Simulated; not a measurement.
# The substitutional impurity Te_N in GaN (P6_3mc) at charge −1

How does the lattice of GaN (P6_3mc) respond to Te_N at charge −1, and which states lie at the filling edge? The model is a cell of 72 host atoms with 1 N taken out and 1 Te put in.

Program: an electronic-structure code. Level of theory: plane-wave PAW DFT, r2SCAN; relaxation and single points of a defect supercell at fixed charge in a uniform background. Results are calculated unless marked as measured.

### 1. The structure

The cell holds 72 atoms: 36 Ga, 35 N and 1 Te. Cell: a = 9.550 Å, b = 9.550 Å, c = 10.368 Å, α = 90.0°, β = 90.0°, γ = 120.0°. It derives from GaN (space group P6_3mc). Nearest the centre at fractional (0.556, 0.444, 0.438): Te35 at 0.00 Å, Ga26 at 1.95 Å, Ga58 at 1.95 Å, Ga34 at 1.95 Å, Ga33 at 1.95 Å, N28 at 3.18 Å, N32 at 3.18 Å, N60 at 3.18 Å. The cell carries charge −1.

As a file:

```xyz
72
Lattice="9.5498 0.0000 0.0000 -4.7749 8.2704 0.0000 0.0000 0.0000 10.3677" Properties=species:S:1:pos:R:3 pbc="T T T"
Ga    1.5916    0.9189    2.5873
Ga    0.0000    1.8379    5.1792
N     1.5916    0.9189    4.5405
N     0.0000    1.8379    1.9486
Ga    1.5916    0.9189    7.7711
Ga    0.0000    1.8379   10.3630
N     1.5916    0.9189    9.7243
N     0.0000    1.8379    7.1324
Ga    0.0000    3.6757    2.5873
Ga   -1.5916    4.5947    5.1792
N     0.0000    3.6757    4.5405
N    -1.5916    4.5947    1.9486
Ga    0.0000    3.6757    7.7711
Ga   -1.5916    4.5947   10.3630
N     0.0000    3.6757    9.7243
N    -1.5916    4.5947    7.1324
Ga   -1.5916    6.4325    2.5873
Ga   -3.1833    7.3515    5.1792
N    -1.5916    6.4325    4.5405
N    -3.1833    7.3515    1.9486
Ga   -1.5916    6.4325    7.7711
Ga   -3.1833    7.3515   10.3630
N    -1.5916    6.4325    9.7243
N    -3.1833    7.3515    7.1324
Ga    4.7749    0.9189    2.5873
Ga    3.1833    1.8379    5.1792
N     4.7749    0.9189    4.5405
N     3.1833    1.8379    1.9486
Ga    4.7749    0.9189    7.7711
Ga    3.1833    1.8379   10.3630
N     4.7749    0.9189    9.7243
N     3.1833    1.8379    7.1324
Ga    3.1833    3.6757    2.5873
Ga    1.5916    4.5947    5.1792
Te    3.1833    3.6757    4.5405
N     1.5916    4.5947    1.9486
Ga    3.1833    3.6757    7.7711
Ga    1.5916    4.5947   10.3630
N     3.1833    3.6757    9.7243
N     1.5916    4.5947    7.1324
Ga    1.5916    6.4325    2.5873
Ga    0.0000    7.3515    5.1792
N     1.5916    6.4325    4.5405
N     0.0000    7.3515    1.9486
Ga    1.5916    6.4325    7.7711
Ga    0.0000    7.3515   10.3630
N     1.5916    6.4325    9.7243
N     0.0000    7.3515    7.1324
Ga    7.9582    0.9189    2.5873
Ga    6.3665    1.8379    5.1792
N     7.9582    0.9189    4.5405
N     6.3665    1.8379    1.9486
Ga    7.9582    0.9189    7.7711
Ga    6.3665    1.8379   10.3630
N     7.9582    0.9189    9.7243
N     6.3665    1.8379    7.1324
Ga    6.3665    3.6757    2.5873
Ga    4.7749    4.5947    5.1792
N     6.3665    3.6757    4.5405
N     4.7749    4.5947    1.9486
Ga    6.3665    3.6757    7.7711
Ga    4.7749    4.5947   10.3630
N     6.3665    3.6757    9.7243
N     4.7749    4.5947    7.1324
Ga    4.7749    6.4325    2.5873
Ga    3.1833    7.3515    5.1792
N     4.7749    6.4325    4.5405
N     3.1833    7.3515    1.9486
Ga    4.7749    6.4325    7.7711
Ga    3.1833    7.3515   10.3630
N     4.7749    6.4325    9.7243
N     3.1833    7.3515    7.1324
```

The host's dielectric constants go in as inputs: (5.83, 5.83, 6.02) for the electrons alone, (10.10, 10.10, 11.19) with the ions, computed on the host (DFPT, PBEsol, on the r2SCAN cell), and a cell off the functional's own equilibrium shifts the ionic part.

The cell's shortest repeat is 9.5 Å.

### 2. Relaxing the atoms, r2SCAN

Random displacements of about 0.05 Å break the site symmetry at the start, so that the relaxation can reach a distorted minimum if there is one. Forces are taken at one point at (¼, ¼, ¼). The cell holds 1 electron more than the neutral one, with a uniform background that keeps it neutral on the whole.

File qm1.relax/input.yaml:

```yaml
crystal:
  lattice:
    - [3.18327254, 0.0, 0.0]
    - [-1.59163627, 2.75679489, 0.0]
    - [0.0, 0.0, 5.18383161]
  atoms:
    - { symbol: Ga, position: [0.66666667, 0.33333333, 0.49910624] }
    - { symbol: Ga, position: [0.33333333, 0.66666667, 0.99910624] }
    - { symbol: "N", position: [0.66666667, 0.33333333, 0.87589376] }
    - { symbol: "N", position: [0.33333333, 0.66666667, 0.37589376] }
  supercell: [3, 3, 2]
  defects: [{ substitution: { at: 34, symbol: Te } }]
total_charge: -1
basis:
  ecutwfc: 500
  xc_grid: 2
hamiltonian:
  xc: r2scan
  pseudopotentials: { kind: paw, paw: { folder: soft_1 } }
kpoints:
  mp_grid: { grid: [1, 1, 1], shift: [0.25, 0.25, 0.25] }
scf:
  occupations: { method: fixed }
  max_iter: 60
output:
  forces: true
  charged_corrections: { epsilon: [5.83, 5.83, 6.02], static_epsilon: [10.1, 10.1, 11.19] }
relax:
  f_tol: 0.02
  max_steps: 80
  random_displacement: { amplitude: 0.05, seed: 3699 }
checkpoint:
  write: "../qm1.relax.run"
  compress: false
  write_wavefunctions: true
  write_every: 100000
```

On the command line:

```
dft run input.yaml --threads 4 --pin off --max-ram 15073MiB --backend cpu --events-out ev --progress --plain --runs-dir out
```

Numbers of over 12 decimals in the logs are rounded to 6 here.

The log of the run:

```text
[... repeated set-up lines and file paths are left out, and long positions are rounded to six places ...]
Engine: dft, aarch64-unknown-linux-gnu
Pseudopotentials: kind: paw
Pseudopotential: Ga, paw, valence charge 13, recommended cutoff 500 eV (meta_gga), soft_1/Ga.paw
Pseudopotential: N, paw, valence charge 5, recommended cutoff 500 eV (meta_gga), soft_1/N.paw
Pseudopotential: Te, paw, valence charge 16, recommended cutoff 500 eV (meta_gga), soft_1/Te.paw
Functional definition: r2SCAN
  parameter k0 = 0.174
  parameter k1 = 0.065
  parameter a1 = 4.9479
  exchange = r2scan_x(k0 = k0, k1 = k1, a1 = a1)
  correlation = r2scan_c
Crystal: 72 atoms, lattice volume = 818.845 Å³
Basis set: ecut = 500 eV, 20899 PW (Γ), exchange–correlation on 144×144×160 points (8 copies of the dense FFT grid, shifted against one another)
Bands: 402, of which v1, the nominal top of the filled ones, is band 330 counted from 1 (329 counted from 0)
Symmetry: 1 space group operations
k-points: 1
Non-local potential: Ga, projectors of the file, l = 0: 2, l = 1: 2, l = 2: 3, l = 3: 1
Non-local potential: N, projectors of the file, l = 0: 2, l = 1: 2, l = 2: 1
Non-local potential: Te, projectors of the file, l = 0: 2, l = 1: 2, l = 2: 2, l = 3: 1
PAW form: soft (Blöchl's): semilocal exchange-correlation on the pseudo side does not see the compensation charge
PAW frozen core: Ga, regenerated for the run's functional (the file was generated under x = pbe(κ = 0.804, μ = 0.219515), c = pbe(β = 0.066725))
PAW frozen core: N, regenerated for the run's functional (the file was generated under x = pbe(κ = 0.804, μ = 0.219515), c = pbe(β = 0.066725))
PAW frozen core: Te, regenerated for the run's functional (the file was generated under x = pbe(κ = 0.804, μ = 0.219515), c = pbe(β = 0.066725))
PAW one-centre angular grid: Ga, 590 points (default); XC on 160 Gauss nodes
PAW one-centre angular grid: N, 302 points (default); XC on 160 Gauss nodes
PAW one-centre angular grid: Te, 590 points (default); XC on 160 Gauss nodes
Initial density: superposition of atomic densities (chi_scale 0.1, normalization cell, long waves kept (reshape's long-wave potential 0.33 eV rms))
Initial wavefunctions: pseudopotential atomic-orbital guess
Functional: x = r2scan, c = r2scan; τ floored in thin density (d = 2e-4 eV/Å³)
SCF iter   1: F=—  HF=-156938.843233 eV  |F-HF|=—  |Δ(HF+E_count)|=         —  Δρ=1.08e-1  dr2=8.20e1  dr2_τ=1.01e1  ethr=3.10e-3  ⟨swp⟩=5.0  Hψ=1397  notcnv=0  defer=65
preconditioner: auto → Resta (q_TF=auto, 2.632 Å⁻¹)  ε∞=4.5  [insulator: Δε(μ)=0.477 eV  Ē_g=17.773 eV  n_scr=242 (ndim 8)  ℏωp=33.1 eV  f_vac=0.000  ε∞_Penn≈4.5]
SCF iter   2: F=—  HF=-156923.523233 eV  |F-HF|=—  |Δ(HF+E_count)|=    1.53e1  Δρ=4.88e-2  dr2=1.14e1  dr2_τ=1.29e0  ethr=3.10e-3  ⟨swp⟩=3.0  Hψ=775  notcnv=0  defer=69
SCF iter   3: F=—  HF=-156925.098394 eV  |F-HF|=—  |Δ(HF+E_count)|=    1.58e0  Δρ=1.76e-2  dr2=1.91e0  dr2_τ=1.29e-1  ethr=1.72e-3  ⟨swp⟩=3.0  Hψ=673  notcnv=0  defer=69
SCF iter   4: F=—  HF=-156925.046957 eV  |F-HF|=—  |Δ(HF+E_count)|=   5.14e-2  Δρ=3.30e-3  dr2=8.26e-2  dr2_τ=5.66e-3  ethr=2.90e-4  ⟨swp⟩=3.0  Hψ=450  notcnv=0  defer=69
SCF iter   5: F=—  HF=-156925.075839 eV  |F-HF|=—  |Δ(HF+E_count)|=   2.89e-2  Δρ=2.36e-3  dr2=2.79e-2  dr2_τ=1.54e-3  ethr=1.25e-5  ⟨swp⟩=4.0  Hψ=671  notcnv=0  defer=70
SCF iter   6: F=—  HF=-156925.069111 eV  |F-HF|=—  |Δ(HF+E_count)|=   6.73e-3  Δρ=3.21e-4  dr2=1.11e-3  dr2_τ=3.74e-5  ethr=4.22e-6  ⟨swp⟩=2.0  Hψ=767  notcnv=0  defer=70
SCF iter   7: F=—  HF=-156925.069428 eV  |F-HF|=—  |Δ(HF+E_count)|=   3.18e-4  Δρ=1.48e-4  dr2=1.59e-4  dr2_τ=1.78e-5  ethr=1.68e-7  ⟨swp⟩=2.0  Hψ=670  notcnv=0  defer=70
SCF iter   8: F=—  HF=-156925.069467 eV  |F-HF|=—  |Δ(HF+E_count)|=   3.91e-5  Δρ=6.21e-5  dr2=2.48e-5  dr2_τ=3.25e-6  ethr=2.42e-8  ⟨swp⟩=3.0  Hψ=664  notcnv=0  defer=70
SCF iter   9: F=-156925.069484 eV  HF=-156925.069485 eV  |F-HF|=7.14e-7  |Δ(HF+E_count)|=   1.72e-5  Δρ=1.96e-5  dr2=2.90e-6  dr2_τ=1.83e-7  ethr=1.52e-9  ⟨swp⟩=4.0  Hψ=1396  notcnv=0
SCF 1 converged in 9 iterations: F = -156925.069484 eV  dr2 = 2.90e-6
  greatest PAW one-centre occupation: 0.999 electrons in one spin orbital (limit 2), on the Te atom at site 34 (counted from 0), in its partial waves of l = 2
relax step   1: F+E_penalty+E_count = -156925.06948381 eV  Δ(F+E_penalty+E_count) = +0.000e0 eV  max|allowed force component| = 1.812e1 eV/Å  Δτ_max = 0.0000 Å  (9 SCF iters, dr2 threshold 1.00e-5 eV, accepted)
[... the SCF cycles and remarks between the steps are left out from here to the last step ...]
relax step   2: F+E_penalty+E_count = -156934.87933752 eV  Δ(F+E_penalty+E_count) = -9.810e0 eV  max|allowed force component| = 7.938e0 eV/Å  Δτ_max = 0.1949 Å  (6 SCF iters, dr2 threshold 1.00e-4 eV, accepted)
relax step   3: F+E_penalty+E_count = -156939.90074255 eV  Δ(F+E_penalty+E_count) = -5.021e0 eV  max|allowed force component| = 2.449e0 eV/Å  Δτ_max = 0.2000 Å  (7 SCF iters, dr2 threshold 1.00e-4 eV, accepted)
relax step   4: F+E_penalty+E_count = -156940.55979630 eV  Δ(F+E_penalty+E_count) = -6.591e-1 eV  max|allowed force component| = 3.563e-1 eV/Å  Δτ_max = 0.1450 Å  (6 SCF iters, dr2 threshold 1.00e-4 eV, accepted)
relax step   5: F+E_penalty+E_count = -156940.59570053 eV  Δ(F+E_penalty+E_count) = -3.590e-2 eV  max|allowed force component| = 1.034e-1 eV/Å  Δτ_max = 0.0293 Å  (6 SCF iters, dr2 threshold 7.93e-6 eV, accepted)
relax step   6: F+E_penalty+E_count = -156940.60021917 eV  Δ(F+E_penalty+E_count) = -4.519e-3 eV  max|allowed force component| = 9.533e-2 eV/Å  Δτ_max = 0.0078 Å  (6 SCF iters, dr2 threshold 6.68e-7 eV, accepted)
relax step   7: F+E_penalty+E_count = -156940.60743393 eV  Δ(F+E_penalty+E_count) = -7.215e-3 eV  max|allowed force component| = 1.220e-1 eV/Å  Δτ_max = 0.0290 Å  (8 SCF iters, dr2 threshold 7.65e-7 eV, accepted)
relax step   8: F+E_penalty+E_count = -156940.69714425 eV  Δ(F+E_penalty+E_count) = -8.971e-2 eV  max|allowed force component| = 6.361e-1 eV/Å  Δτ_max = 0.1966 Å  (8 SCF iters, dr2 threshold 1.27e-5 eV, accepted)
relax step   9: F+E_penalty+E_count = -156940.73616282 eV  Δ(F+E_penalty+E_count) = -3.902e-2 eV  max|allowed force component| = 1.312e0 eV/Å  Δτ_max = 0.1944 Å  (6 SCF iters, dr2 threshold 1.00e-4 eV, accepted)
relax step  10: F+E_penalty+E_count = -156940.84237887 eV  Δ(F+E_penalty+E_count) = -1.062e-1 eV  max|allowed force component| = 8.411e-1 eV/Å  Δτ_max = 0.1628 Å  (6 SCF iters, dr2 threshold 1.00e-4 eV, accepted)
relax step  11: F+E_penalty+E_count = -156940.99118672 eV  Δ(F+E_penalty+E_count) = -1.488e-1 eV  max|allowed force component| = 6.194e-1 eV/Å  Δτ_max = 0.1302 Å  (5 SCF iters, dr2 threshold 1.00e-4 eV, accepted)
relax step  12: F+E_penalty+E_count = -156940.42293820 eV  Δ(F+E_penalty+E_count) = +5.682e-1 eV  max|allowed force component| = 1.747e0 eV/Å  Δτ_max = 0.2000 Å  (6 SCF iters, dr2 threshold 1.00e-4 eV, rejected (line search))
relax step  13: F+E_penalty+E_count = -156941.03519830 eV  Δ(F+E_penalty+E_count) = -4.401e-2 eV  max|allowed force component| = 1.241e-1 eV/Å  Δτ_max = 0.0630 Å  (9 SCF iters, accepted)
relax step  14: F+E_penalty+E_count = -156941.03845162 eV  Δ(F+E_penalty+E_count) = -3.253e-3 eV  max|allowed force component| = 4.075e-2 eV/Å  Δτ_max = 0.0095 Å  (6 SCF iters, dr2 threshold 9.63e-7 eV, accepted)
SCF iter   1: F=—  HF=-156941.038094 eV  |F-HF|=—  |Δ(HF+E_count)|=         —  Δρ=2.67e-4  dr2=2.45e-4  dr2_τ=5.90e-4  ethr=4.36e-7  ⟨swp⟩=5.0  Hψ=910  notcnv=0  defer=70
SCF iter   2: F=—  HF=-156941.038306 eV  |F-HF|=—  |Δ(HF+E_count)|=   2.13e-4  Δρ=1.38e-4  dr2=5.46e-5  dr2_τ=1.48e-6  ethr=3.72e-8  ⟨swp⟩=2.0  Hψ=765  notcnv=0  defer=67
SCF iter   3: F=—  HF=-156941.038826 eV  |F-HF|=—  |Δ(HF+E_count)|=   5.20e-4  Δρ=3.01e-5  dr2=7.16e-6  dr2_τ=9.13e-7  ethr=8.27e-9  ⟨swp⟩=2.0  Hψ=629  notcnv=0  defer=67
SCF iter   4: F=—  HF=-156941.038827 eV  |F-HF|=—  |Δ(HF+E_count)|=   8.43e-7  Δρ=1.13e-5  dr2=9.07e-7  dr2_τ=1.30e-7  ethr=1.08e-9  ⟨swp⟩=2.0  Hψ=632  notcnv=0  defer=67
SCF iter   5: F=—  HF=-156941.038827 eV  |F-HF|=—  |Δ(HF+E_count)|=   1.17e-7  Δρ=3.67e-6  dr2=1.17e-7  dr2_τ=4.23e-9  ethr=1.37e-10  ⟨swp⟩=2.0  Hψ=658  notcnv=0  defer=67
SCF iter   6: F=-156941.038827 eV  HF=-156941.038827 eV  |F-HF|=1.35e-8  |Δ(HF+E_count)|=   2.10e-8  Δρ=1.36e-6  dr2=1.24e-8  dr2_τ=1.00e-9  ethr=1.52e-11  ⟨swp⟩=4.0  Hψ=1215  notcnv=0
SCF 15 converged in 6 iterations: F = -156941.038827 eV  dr2 = 1.24e-8
relax step  15: F+E_penalty+E_count = -156941.03882744 eV  Δ(F+E_penalty+E_count) = -3.758e-4 eV  max|allowed force component| = 1.883e-2 eV/Å  Δτ_max = 0.0025 Å  (6 SCF iters, accepted)
NSCF: frozen V_eff on 1 k-points
the band table was solved once a step of the walk had ended and its energy, with any forces and stress, was formed, with the checks that follow a solve (1513 applications of the Hamiltonian). They found nothing against the state; [...]
iter 1 solved again at ethr=1.88e-12 eV; its pass at ethr=3.10e-3 eV (dr2=1.24e-8 eV) is discarded
SCF iter   1: F=—  HF=-156941.038827 eV  |F-HF|=—  |Δ(HF+E_count)|=         —  Δρ=1.36e-6  dr2=1.24e-8  dr2_τ=9.99e-10  ethr=1.88e-12  ⟨swp⟩=2.0  Hψ=1440  notcnv=0
SCF iter   2: F=-156941.038827 eV  HF=-156941.038827 eV  |F-HF|=5.24e-10  |Δ(HF+E_count)|=   3.67e-9  Δρ=5.56e-7  dr2=2.57e-9  dr2_τ=1.88e-10  ethr=1.88e-12  ⟨swp⟩=4.0  Hψ=1061  notcnv=0
SCF 16 converged in 2 iterations: F = -156941.038827 eV  dr2 = 2.57e-9
NSCF: frozen V_eff on 1 k-points
the band table was solved once a step of the walk had ended and its energy, with any forces and stress, was formed, with the checks that follow a solve (1145 applications of the Hamiltonian). They found nothing against the state; [...]
SCF converged after 2 iterations
Free energy (F): -156941.038827 eV
Harris-Foulkes:  -156941.038827 eV  (|F-HF|=5.24e-10)
Internal energy: -156941.038827 eV  (E = F + TS)
E sigma→0 (E₀):  -156941.038827 eV
Fermi energy:    12.805081 eV
--- Per-component energies (eV) ---
  E_band       = -537.725866
  E_kinetic    = 8756.061769
  E_local      = -51649.237755  (includes V_loc(G=0)·N_el)
  E_nonlocal   = -1875.311070
  E_hartree    = 32855.558657
  E_xc         = -4252.653554
  E_vxc        = -5105.086681  (∫ρ·V_xc dr)
  E_paw        = -81652.821457  (= ΣΔE_a)
  E_vpaw       = -16653.691110  (= ΣTr[D̂ρ^β])
  E_aug_tail   = 0.001066  (compensation charges beyond the density's cutoff)
  E_vtau       = 278.420865  (kinetic-family band-sum trace: ∫τ·v_τ [+ j·A + Jᵃ·Aᵃ] dr)
  E_ewald      = -59098.376237
  E_core_change = -24.260247  (= ΣΔE_core)
  E_smearing   = -0.000000  (= −TS)
  E_closure    = -0.000000  (closes the sum)
  E_deformation_potential = -18.517782  (in the stress; not in F)
  Σ components = -156941.038827   (vs F -156941.038827, Δ=0.00e0)
--- Forces (eV/Å), atoms counted from 1 ---
  atom   1  Ga     0.00279609    -0.00003020    -0.00007856
  atom   2  Ga     0.00214012    -0.00068008    -0.00226531
  [... 23 atoms left out ...]
  atom  26  Ga     0.00197514    -0.00519105    -0.00104937
  [... 1 atom left out ...]
  atom  28  N     -0.00195318     0.00119874    -0.00117926
  [... 3 atoms left out ...]
  atom  32  N     -0.00084974    -0.00173075    -0.00148348
  atom  33  Ga     0.00076807    -0.00018572     0.00389836
  atom  34  Ga     0.01031849    -0.00063634    -0.00325498
  atom  35  Te    -0.00756987    -0.00133284    -0.00833842
  atom  36  N     -0.00121923    -0.00149835    -0.00112926
  [... 21 atoms left out ...]
  atom  58  Ga     0.00395633     0.00496271    -0.00000090
  [... 1 atom left out ...]
  atom  60  N     -0.00171169     0.00035722    -0.00214243
  [... 3 atoms left out ...]
  atom  64  N      0.00080691    -0.00059579     0.00161463
  [... 8 atoms left out ...]
  max |Σ_I F_I| component: 2.34e-4 eV/Å
--- Charged-cell corrections in eV (Makov–Payne, q = -1.000 e, ε = [10.100, 10.100, 11.190]) ---
  F (periodic)     = -156941.038827  (uncorrected; the corrections below are reported, never added to it)
  E_corr1          = +0.209877  (monopole, q²α_M/2ε̄L, of the cell on which ε is isotropic)
  F Makov-Payne    = -156940.828950  (F + E_corr1; no measured alignment; for a localised charge, not one spread in a band: unchecked)
  no potential alignment in this run, which stands beside a crystal: run the host's input off dft write-host-input, and read the two finished runs by dft place-levels (neither reads a slab, a wire or a sheet, whose cell leaves a vacuum)
--- Band table (eV) ---
  k-point 0: bands = ["-26.2469", "-26.2420", "-26.1989", "-26.1964", [... 394 left out ...] "19.0705", "19.1672", "19.2095", "19.3439"]
--- Relaxed structure (15 steps of the walk, 14 accepted, 0 SCFs on fresh bases) ---
  F+E_penalty+E_count = -156941.03882744 eV   max|allowed force component| = 1.883e-2 eV/Å
  atoms:
    - { symbol: Ga, position: [0.222824, 0.110062, 0.248627] }
    - { symbol: Ga, position: [0.111539, 0.222264, 0.497410] }
    [... 23 atoms left out ...]
    - { symbol: Ga, position: [0.426663, 0.180941, 0.512807] }
    [... 1 atom left out ...]
    - { symbol: N, position: [0.442082, 0.214063, 0.180812] }
    [... 3 atoms left out ...]
    - { symbol: N, position: [0.443027, 0.215207, 0.696888] }
    - { symbol: Ga, position: [0.556358, 0.444108, 0.206452] }
    - { symbol: Ga, position: [0.398264, 0.601763, 0.526667] }
    - { symbol: Te, position: [0.542729, 0.458154, 0.441378] }
    - { symbol: N, position: [0.442166, 0.558304, 0.173044] }
    [... 21 atoms left out ...]
    - { symbol: Ga, position: [0.819857, 0.573821, 0.512774] }
    [... 1 atom left out ...]
    - { symbol: N, position: [0.786357, 0.558296, 0.180992] }
    [... 3 atoms left out ...]
    - { symbol: N, position: [0.785016, 0.557361, 0.696757] }
    [... 8 atoms left out ...]
```

It took 7 min on 4 threads of Arm Neoverse V2, shared host; peak memory 2.8 GiB; 27 min of CPU time.

The steps of the relaxation:

```tsv
step	energy less that of the first step (eV)	largest force component (eV/Å)
1	0.0000	18.1165
2	-9.8099	7.9385
3	-14.8313	2.4488
4	-15.4903	0.3563
5	-15.5262	0.1034
6	-15.5307	0.0953
7	-15.5379	0.1220
8	-15.6277	0.6361
9	-15.6667	1.3121
10	-15.7729	0.8411
11	-15.9217	0.6194
12	-15.3535	1.7473
13	-15.9657	0.1241
14	-15.9690	0.0408
15	-15.9693	0.0188
```

Relaxation step 12 was tried and not accepted.

The atoms that moved most (Å, from the sites as typed, ahead of the random displacement, the mean shift of all atoms taken out):

```tsv
atom	dx	dy	dz	length
Ga34	-0.666	0.381	0.283	0.818
Ga33	0.005	-0.004	-0.445	0.445
Ga58	0.311	0.150	0.139	0.372
Ga26	0.023	-0.342	0.140	0.370
Te35	-0.192	0.112	0.038	0.226
N40	0.017	-0.013	0.214	0.215
N11	-0.088	-0.125	-0.141	0.207
N43	0.059	0.137	-0.136	0.202
```

The largest force component ends at 0.0188 eV/Å, within the tolerance of 0.02 eV/Å. The energy fell by 15.97 eV, counted from the randomly displaced start.

Neighbours of Te35 at the end:

```tsv
atom	distance (Å)
Ga58	2.418
Ga26	2.419
Ga33	2.446
Ga34	2.541
N43	3.092
N11	3.093
N40	3.194
Ga37	3.213
N36	3.240
N67	3.240
N3	3.242
```

(Part 1 of 2 ends here.)

[Logs are printed without paths, hosts, clocks, repeated set-up lines and the standing remarks that a program may print on its own settings, such as how far it seeks lower states.]

[Hosts, paths, dates, database ids (printed as entryN), source tags and the programs' standing remarks are cut or masked in the printed files.]

[A defect's name tells the site on which it was built; relaxed atoms can leave that site.]

[For some hosts the program warned that the k-mesh of the response run may be too coarse for force constants and the static dielectric constant; such warnings are not shown here.]
